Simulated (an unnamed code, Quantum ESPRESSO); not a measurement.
# LiBr (P6_3mc): modes at Γ and the response to a field, part 2 of 3

Which modes does LiBr (P6_3mc) have at the zone centre?

Quantum ESPRESSO 7.5; DFT LDA, scalar-relativistic, plane waves, JTH PAW pseudopotentials.

So far. Step 2 (A first look): A gap of 4.6 eV opens on this mesh, so the crystal is taken as an insulator; the start stands at -1.6 GPa. Step 4 (Self-consistent run for the response): The cell stands at -0.033 GPa, close enough for phonons. The relaxed cell has a = 4.047, c = 6.484 Å (conventional setting).

**5. Zone-centre response**

At q = 0 one unit cell holds all displacements; symmetry groups them into irreducible representations that are solved one by one. The response to a field gives ε∞ and the Born charges, which polar modes need.

ph.in reads:

```
phonons
&inputph
   prefix = 'x'
   outdir = './tmp'
   fildyn = 'g.dyn'
   tr2_ph = 1.0d-18
   epsil = .true.
/
0.000000000 0.000000000 0.000000000
```

Started as:

```bash
> OMP_NUM_THREADS=1 mpirun -n 4 ph.x -nk 4 -in ph.in > ph.out
```

Output:

```text
[banners, grids, parts of the stress and lines that vanish by symmetry left out]
[banner, memory and clock lines left out]
Program PHONON v.7.5

     ./tmp/x.save/

     file Li.upf: wavefunction(s)  1S 2S 0S 2P 0P renormalized
     file Br.upf: wavefunction(s)  4S 0S 4P 0P renormalized

     IMPORTANT: XC functional enforced from input :
     Exchange-correlation= PW
                           (   1   4   0   0   0   0   0)
     Any further DFT definition will be discarded
     Please, verify this is what you really want

     G-vector sticks info

     Check: negative core charge=   -0.000010

     negative rho (up, down):  3.186E-05 0.000E+00
     Reading collected, re-writing distributed wavefunctions in ./tmp/

     Number and degeneracy of irreps per q-point
       N         xq(1)         xq(2)         xq(3)   N irreps
       1   0.000000000   0.000000000   0.000000000       8
        1   1   1   1   2   2   2   2

     Calculation of q =    0.0000000   0.0000000   0.0000000

     phonons

     bravais-lattice index     =            4
     lattice parameter (alat)  =       7.6470  a.u.
     unit-cell volume          =     620.5496 (a.u.)^3
     number of atoms/cell      =            4
     number of atomic types    =            2
     kinetic-energy cut-off    =      50.0000  Ry
     charge density cut-off    =     250.0000  Ry
     convergence threshold     =      1.0E-18
     beta                      =       0.7000
     number of iterations used =            4
     Exchange-correlation= PW
                           (   1   4   0   0   0   0   0)

     celldm(1)=    7.64701  celldm(2)=    0.00000  celldm(3)=    1.60240
     celldm(4)=    0.00000  celldm(5)=    0.00000  celldm(6)=    0.00000

     crystal axes: (cart. coord. in units of alat)
               a(1) = (  1.0000  0.0000  0.0000 )
               a(2) = ( -0.5000  0.8660  0.0000 )
               a(3) = (  0.0000  0.0000  1.6024 )

     reciprocal axes: (cart. coord. in units 2 pi/alat)
               b(1) = (  1.0000  0.5774 -0.0000 )
               b(2) = (  0.0000  1.1547  0.0000 )
               b(3) = (  0.0000 -0.0000  0.6241 )

     Atoms inside the unit cell:

     Cartesian axes

     site n.  atom      mass           positions (alat units)
        1  Li      6.9400   tau(    1) = (    0.50000    0.28868    1.40656  )
        2  Li      6.9400   tau(    2) = (   -0.00000    0.57735    0.60536  )
        3  Br     79.9040   tau(    3) = (    0.50000    0.28868    0.79674  )
        4  Br     79.9040   tau(    4) = (   -0.00000    0.57735    1.59794  )

     Computing dynamical matrix for
                    q = (   0.0000000   0.0000000   0.0000000 )

     13 Sym.Ops. (with q -> -q+G )

     G cutoff =  370.3085  (  41563 G-vectors)     FFT grid: ( 40, 40, 64)
     G cutoff =  296.2468  (  29683 G-vectors)  smooth grid: ( 36, 36, 60)
     number of k points=    21
                       cart. coord. in units 2pi/alat
        k(    1) = (   0.0000000   0.0000000   0.0000000), wk =   0.0138889
        k(    2) = (   0.0000000   0.0000000   0.1560160), wk =   0.0277778
        k(    3) = (   0.0000000   0.0000000  -0.3120321), wk =   0.0138889
        [... further k-points left out ...]

     PseudoPot. # 1 for Li read from file:
     ./pseudo/Li.upf
     Pseudo is Projector augmented-wave + core cor, Zval =  3.0
     Shape of augmentation charge: BESSEL
     Using radial grid of  865 points,  5 beta functions with:
                l(1) =   0
                l(2) =   0
                l(3) =   0
                l(4) =   1
                l(5) =   1
     Q(r) pseudized with 0 coefficients

     PseudoPot. # 2 for Br read from file:
     ./pseudo/Br.upf
     Pseudo is Projector augmented-wave + core cor, Zval =  7.0
     Shape of augmentation charge: BESSEL
     Using radial grid of 1062 points,  4 beta functions with:
                l(1) =   0
                l(2) =   0
                l(3) =   1
                l(4) =   1
     Q(r) pseudized with 0 coefficients

     Mode symmetry, C_6v (6mm)  point group:

     Electric field:
     Dielectric constant
     Born effective charges as d Force / d E

     Atomic displacements:
     There are    8 irreducible representations

     Representation     1      1 modes -  To be done

     Representation     2      1 modes -  To be done

     Representation     3      1 modes -  To be done

     Representation     4      1 modes -  To be done

     Representation     5      2 modes -  To be done

     Representation     6      2 modes -  To be done

     Representation     7      2 modes -  To be done

     Representation     8      2 modes -  To be done

     Alpha used in Ewald sum =   2.4000

     negative rho (up, down):  3.186E-05 0.000E+00

     Electric Fields Calculation

      thresh= 1.000E-02 alpha_mix =  0.700 |ddv_scf|^2 =  1.664E-07

      thresh= 4.079E-05 alpha_mix =  0.700 |ddv_scf|^2 =  1.402E-08

      thresh= 1.184E-05 alpha_mix =  0.700 |ddv_scf|^2 =  8.354E-11

      thresh= 9.140E-07 alpha_mix =  0.700 |ddv_scf|^2 =  9.721E-13

      thresh= 9.860E-08 alpha_mix =  0.700 |ddv_scf|^2 =  3.577E-14

      thresh= 1.891E-08 alpha_mix =  0.700 |ddv_scf|^2 =  1.665E-16

      thresh= 1.290E-09 alpha_mix =  0.700 |ddv_scf|^2 =  9.701E-18

      thresh= 3.115E-10 alpha_mix =  0.700 |ddv_scf|^2 =  8.045E-19

     End of electric fields calculation

          Dielectric constant in cartesian axis

          (       2.947890550       0.000000000       0.000000000 )
          (      -0.000000000       2.947890550      -0.000000000 )
          (       0.000000000      -0.000000000       2.991854488 )

          Effective charges (d Force / dE) in cartesian axis without acoustic sum rule applied (asr)

           atom    1  Li    Mean Z*:        0.98395
      Ex  (        0.97512        0.00000       -0.00000 )
      Ey  (        0.00000        0.97512        0.00000 )
      Ez  (        0.00000       -0.00000        1.00160 )
           atom    2  Li    Mean Z*:        0.98395
      Ex  (        0.97512       -0.00000       -0.00000 )
      Ey  (       -0.00000        0.97512        0.00000 )
      Ez  (        0.00000       -0.00000        1.00160 )
           atom    3  Br    Mean Z*:       -0.99805
      Ex  (       -0.98961        0.00000        0.00000 )
      Ey  (        0.00000       -0.98961        0.00000 )
      Ez  (        0.00000       -0.00000       -1.01492 )
           atom    4  Br    Mean Z*:       -0.99805
      Ex  (       -0.98961       -0.00000        0.00000 )
      Ey  (        0.00000       -0.98961       -0.00000 )
      Ez  (        0.00000        0.00000       -1.01492 )

          Effective charges Sum: Mean:       -0.02819
             -0.02898       -0.00000        0.00000
             -0.00000       -0.02898       -0.00000
              0.00000        0.00000       -0.02663

          Effective charges (d Force / dE) in cartesian axis with asr applied:
           atom    1  Li    Mean Z*:        0.99100
      E*x (        0.98237        0.00000       -0.00000 )
      E*y (        0.00000        0.98237       -0.00000 )
      E*z (       -0.00000       -0.00000        1.00826 )
           atom    2  Li    Mean Z*:        0.99100
      E*x (        0.98237        0.00000       -0.00000 )
      E*y (       -0.00000        0.98237       -0.00000 )
      E*z (       -0.00000        0.00000        1.00826 )
           atom    3  Br    Mean Z*:       -0.99100
      E*x (       -0.98237        0.00000        0.00000 )
      E*y (        0.00000       -0.98237        0.00000 )
      E*z (       -0.00000       -0.00000       -1.00826 )
           atom    4  Br    Mean Z*:       -0.99100
      E*x (       -0.98237       -0.00000        0.00000 )
      E*y (        0.00000       -0.98237       -0.00000 )
      E*z (        0.00000        0.00000       -1.00826 )

     Representation #   1 mode #   1

     Self-consistent Calculation

      thresh= 1.000E-02 alpha_mix =  0.700 |ddv_scf|^2 =  4.102E-07

      thresh= 6.405E-05 alpha_mix =  0.700 |ddv_scf|^2 =  2.442E-08

      thresh= 1.563E-05 alpha_mix =  0.700 |ddv_scf|^2 =  4.467E-10

      thresh= 2.114E-06 alpha_mix =  0.700 |ddv_scf|^2 =  1.028E-12

      thresh= 1.014E-07 alpha_mix =  0.700 |ddv_scf|^2 =  1.860E-14

      thresh= 1.364E-08 alpha_mix =  0.700 |ddv_scf|^2 =  1.630E-15

[...]
End of self-consistent calculation

     Convergence has been achieved

     Representation #   2 mode #   2

     Self-consistent Calculation

[...]
End of self-consistent calculation

     Convergence has been achieved

     Representation #   3 mode #   3

     Self-consistent Calculation

[...]
End of self-consistent calculation

     Convergence has been achieved

     Representation #   4 mode #   4

     Self-consistent Calculation

[...]
End of self-consistent calculation

     Convergence has been achieved

     Representation #   5 modes #   5   6

     Self-consistent Calculation

[...]
End of self-consistent calculation

     Convergence has been achieved

     Representation #   6 modes #   7   8

     Self-consistent Calculation

[...]
End of self-consistent calculation

     Convergence has been achieved

     Representation #   7 modes #   9  10

     Self-consistent Calculation

[...]
End of self-consistent calculation

     Convergence has been achieved

     Representation #   8 modes #  11  12

     Self-consistent Calculation

      thresh= 1.000E-02 alpha_mix =  0.700 |ddv_scf|^2 =  1.445E-07

      thresh= 3.802E-05 alpha_mix =  0.700 |ddv_scf|^2 =  1.128E-08

      thresh= 1.062E-05 alpha_mix =  0.700 |ddv_scf|^2 =  1.249E-10

      thresh= 1.118E-06 alpha_mix =  0.700 |ddv_scf|^2 =  5.854E-13

      thresh= 7.651E-08 alpha_mix =  0.700 |ddv_scf|^2 =  5.515E-15

      thresh= 7.426E-09 alpha_mix =  0.700 |ddv_scf|^2 =  4.400E-17

      thresh= 6.633E-10 alpha_mix =  0.700 |ddv_scf|^2 =  5.994E-19

     End of self-consistent calculation

     Convergence has been achieved

     Number of q in the star =    1
     List of q in the star:
          1   0.000000000   0.000000000   0.000000000

          Dielectric constant in cartesian axis

          (       2.947890550       0.000000000       0.000000000 )
          (      -0.000000000       2.947890550      -0.000000000 )
          (       0.000000000      -0.000000000       2.991854488 )

          Effective charges (d Force / dE) in cartesian axis without acoustic sum rule applied (asr)

           atom    1  Li    Mean Z*:        0.98395
      Ex  (        0.97512        0.00000       -0.00000 )
      Ey  (        0.00000        0.97512        0.00000 )
      Ez  (        0.00000       -0.00000        1.00160 )
           atom    2  Li    Mean Z*:        0.98395
      Ex  (        0.97512       -0.00000       -0.00000 )
      Ey  (       -0.00000        0.97512        0.00000 )
      Ez  (        0.00000       -0.00000        1.00160 )
           atom    3  Br    Mean Z*:       -0.99805
      Ex  (       -0.98961        0.00000        0.00000 )
      Ey  (        0.00000       -0.98961        0.00000 )
      Ez  (        0.00000       -0.00000       -1.01492 )
           atom    4  Br    Mean Z*:       -0.99805
      Ex  (       -0.98961       -0.00000        0.00000 )
      Ey  (        0.00000       -0.98961       -0.00000 )
      Ez  (        0.00000        0.00000       -1.01492 )

          Effective charges Sum: Mean:       -0.02819
             -0.02898       -0.00000        0.00000
             -0.00000       -0.02898       -0.00000
              0.00000        0.00000       -0.02663

          Effective charges (d Force / dE) in cartesian axis with asr applied:
           atom    1  Li    Mean Z*:        0.99100
      E*x (        0.98237        0.00000       -0.00000 )
      E*y (        0.00000        0.98237       -0.00000 )
      E*z (       -0.00000       -0.00000        1.00826 )
           atom    2  Li    Mean Z*:        0.99100
      E*x (        0.98237        0.00000       -0.00000 )
      E*y (       -0.00000        0.98237       -0.00000 )
      E*z (       -0.00000        0.00000        1.00826 )
           atom    3  Br    Mean Z*:       -0.99100
      E*x (       -0.98237        0.00000        0.00000 )
      E*y (        0.00000       -0.98237        0.00000 )
      E*z (       -0.00000       -0.00000       -1.00826 )
           atom    4  Br    Mean Z*:       -0.99100
      E*x (       -0.98237       -0.00000        0.00000 )
      E*y (        0.00000       -0.98237       -0.00000 )
      E*z (        0.00000        0.00000       -1.00826 )

     Diagonalizing the dynamical matrix

     q = (    0.000000000   0.000000000   0.000000000 )

 **************************************************************************
     freq (    1) =      -0.017431 [THz] =      -0.581451 [cm-1]
     freq (    2) =      -0.017431 [THz] =      -0.581451 [cm-1]
     freq (    3) =       0.033058 [THz] =       1.102682 [cm-1]
     freq (    4) =       1.249504 [THz] =      41.678951 [cm-1]
     freq (    5) =       1.249504 [THz] =      41.678951 [cm-1]
     freq (    6) =       3.472790 [THz] =     115.839818 [cm-1]
     freq (    7) =       9.234515 [THz] =     308.030264 [cm-1]
     freq (    8) =       9.625106 [THz] =     321.058961 [cm-1]
     freq (    9) =       9.625106 [THz] =     321.058961 [cm-1]
     freq (   10) =       9.719980 [THz] =     324.223630 [cm-1]
     freq (   11) =       9.719980 [THz] =     324.223630 [cm-1]
     freq (   12) =      10.775416 [THz] =     359.429179 [cm-1]
 **************************************************************************

     Mode symmetry, C_6v (6mm)  point group:

     freq (   1-   2) =         -0.6  [cm-1]   --> E_1             I+R
     freq (   3-   3) =          1.1  [cm-1]   --> A_1             I+R
     freq (   4-   5) =         41.7  [cm-1]   --> E_2             R
     freq (   6-   6) =        115.8  [cm-1]   --> B_1
     freq (   7-   7) =        308.0  [cm-1]   --> A_1             I+R
     freq (   8-   9) =        321.1  [cm-1]   --> E_2             R
     freq (  10-  11) =        324.2  [cm-1]   --> E_1             I+R
     freq (  12-  12) =        359.4  [cm-1]   --> B_1
```

Read from the output:

```
miss of the charge sum rule                                       : 0.02898 e
largest acoustic frequency at the zone centre before the sum rule : 1.1 cm⁻¹
highest optical zone-centre mode (no LO-TO term)                  : 359.4 cm⁻¹
lowest optical zone-centre mode                                   : 41.68 cm⁻¹
mean high-frequency dielectric constant                           : 2.963
largest Born charge in size (third of the trace)                  : 0.9980 e
```

Optical modes; normalised displacements of the dynamical-matrix file. Modes at Γ, with each element's share of the kinetic energy:

```tsv
mode	frequency (cm⁻¹)	symmetry	Li %	Br %
1	41.7	E2	8	92
2	41.7	E2	8	92
3	115.8	B1	1	99
4	308.0	A1	92	8
5	321.1	E2	92	8
6	321.1	E2	92	8
7	324.2	E1	92	8
8	324.2	E1	92	8
9	359.4	B1	99	1
```

Displacements in mode 2 (41.7 cm⁻¹), the largest set to 1:
```
Li1 -0.97  0.02  0.00
Li2  0.97 -0.02  0.00
Br3  1.00 -0.02  0.00
Br4 -1.00  0.02  0.00
```

Displacements in mode 6 (321.1 cm⁻¹), the largest set to 1:
```
Li1  1.00  0.00  0.00
Li2 -1.00  0.00  0.00
Br3  0.08  0.00  0.00
Br4 -0.08  0.00  0.00
```

Born charge (rows field, columns displacement), before the sum rule (e), principal values of the symmetric part by kind of site:

```tsv
atom	atoms with these values	low	middle	high	mean
Li1	2	0.98	0.98	1.00	0.98
Br3	2	-1.01	-0.99	-0.99	-1.00
```

In full for Br3:

```
-0.99  0.00  0.00
 0.00 -0.99  0.00
 0.00  0.00 -1.01
```

High-frequency dielectric tensor:

```
2.95 0.00 0.00
0.00 2.95 0.00
0.00 0.00 2.99
```

The acoustic modes at Γ come out as far as 1.1 cm⁻¹ from zero, where they should vanish, a small numerical error; the Born charges miss their sum rule by 0.029 e, which is fair.

**6. Zone-centre analysis**

A rigid shift of the crystal must cost nothing, but grids and finite bases break this; the acoustic sum rule is imposed before the matrix is diagonalised again. With Born charges the intensities follow, and the static dielectric tensor.

dynmat.in reads:

```
&input
   fildyn = 'g.dyn'
   asr = 'simple'
   lperm = .true.
/
```

Started as:

```bash
> dynmat.x -in dynmat.in > dynmat.out
```

Output:

```text
[banner, memory and clock lines left out]
Program DYNMAT v.7.5

     Reading Dynamical Matrix from file g.dyn
     ...Force constants read
     ...epsilon and Z* read
     A direction for q was not specified:TO-LO splitting will be absent

     Polarizability (A^3 units)
     multiply by 0.604528 for Clausius-Mossotti correction
        14.253928   -0.000000    0.000000
         0.000000   14.253928   -0.000000
         0.000000   -0.000000   14.575640

     IR activities are in (D/A)^2/amu units

# mode   [cm-1]    [THz]      IR
    1     -0.00   -0.0000    0.0000
    2     -0.00   -0.0000    0.0000
    3     -0.00   -0.0000    0.0000
    4     41.68    1.2496    0.0000
    5     41.68    1.2496    0.0000
    6    115.84    3.4728    0.0000
    7    308.01    9.2339    7.3461
    8    321.07    9.6254    0.0000
    9    321.07    9.6254    0.0000
   10    324.23    9.7203    6.9736
   11    324.23    9.7203    6.9736
   12    359.41   10.7749    0.0000

Electronic dielectric permittivity tensor (relative, adimensional)
         2.947891   -0.000000    0.000000
         0.000000    2.947891   -0.000000
         0.000000   -0.000000    2.991854

 ... with zone-center polar mode contributions
         4.486453   -0.000000   -0.000000
        -0.000000    4.486453   -0.000000
        -0.000000   -0.000000    4.787817

73 [cm-1]
[end of the log left out, with the tail of the file of modes that dynmat.x writes under the same name]
```

This step gave:

| Item | Value |
| --- | --- |
| mean static dielectric constant | 4.587 |

Zone-centre frequencies as printed; negative means imaginary. Modes:

```tsv
mode	frequency (cm⁻¹)
1	0
2	0
3	0
4	41.68
5	41.68
6	115.8
7	308
8	321.1
9	321.1
10	324.2
11	324.2
12	359.4
```

Degenerate modes summed, no LO-TO term. Infrared lines, with heights relative to the strongest:

```tsv
position (cm⁻¹)	lines merged	label	IR intensity, relative
42	2	E2	0.0
116	1	B1	0.0
308	1	A1	53
321	2	E2	0.0
324	2	E1	100
359	1	B1	0.0
```

Static dielectric tensor (ions relaxed, fixed cell):

```
4.49 0.00 0.00
0.00 4.49 0.00
0.00 0.00 4.79
```

The rule moves no optical mode by more than 0.1 cm⁻¹.

**7. Sum rules set otherwise (asr crystal)**

The rule can be imposed in more than one way; the choices should agree where the raw error is small.

dynmat.in reads:

```
&input
   fildyn = 'g.dyn'
   asr = 'crystal'
   lperm = .true.
/
```

Started as:

```bash
> dynmat.x -in dynmat.in > dynmat.out
```

Output:

```text
[banner, memory and clock lines left out]
Program DYNMAT v.7.5

     Reading Dynamical Matrix from file g.dyn
     ...Force constants read
     ...epsilon and Z* read
     Acoustic Sum Rule: || Z*(ASR) - Z*(orig)|| =    2.443546E-02
     Acoustic Sum Rule: ||dyn(ASR) - dyn(orig)||=    7.934163E-06
     A direction for q was not specified:TO-LO splitting will be absent

     Polarizability (A^3 units)
     multiply by 0.604528 for Clausius-Mossotti correction
        14.253928   -0.000000    0.000000
         0.000000   14.253928   -0.000000
         0.000000   -0.000000   14.575640

     IR activities are in (D/A)^2/amu units

# mode   [cm-1]    [THz]      IR
    1     -0.00   -0.0000    0.0000
    2     -0.00   -0.0000    0.0000
    3      0.00    0.0000    0.0000
    4     41.68    1.2495    0.0000
    5     41.68    1.2495    0.0000
    6    115.84    3.4728    0.0000
    7    308.02    9.2341    7.3461
    8    321.06    9.6251    0.0000
    9    321.06    9.6251    0.0000
   10    324.23    9.7202    6.9736
   11    324.23    9.7202    6.9736
   12    359.43   10.7754    0.0000

Electronic dielectric permittivity tensor (relative, adimensional)
         2.947891   -0.000000    0.000000
         0.000000    2.947891   -0.000000
         0.000000   -0.000000    2.991854

 ... with zone-center polar mode contributions
         4.486470   -0.000000    0.000000
        -0.000000    4.486470    0.000000
         0.000000    0.000000    4.787738

[end of the log left out, with the tail of the file of modes that dynmat.x writes under the same name]
```

Zone-centre frequencies as printed; negative means imaginary. Modes:

```tsv
mode	frequency (cm⁻¹)
1	0
2	0
3	0
4	41.68
5	41.68
6	115.8
7	308
8	321.1
9	321.1
10	324.2
11	324.2
12	359.4
```

Against the first rule no mode moves by more than 0.1 cm⁻¹.

(Part 2 of 3 ends here.)

[Host names and launcher messages were left out of these logs when they were recorded.]

[Logs are printed without paths, hosts, clocks, repeated set-up lines and the standing remarks that a program may print on its own settings, such as how far it seeks lower states.]

[Hosts, paths, dates, database ids (printed as entryN), source tags and the programs' standing remarks are cut or masked in the printed files.]
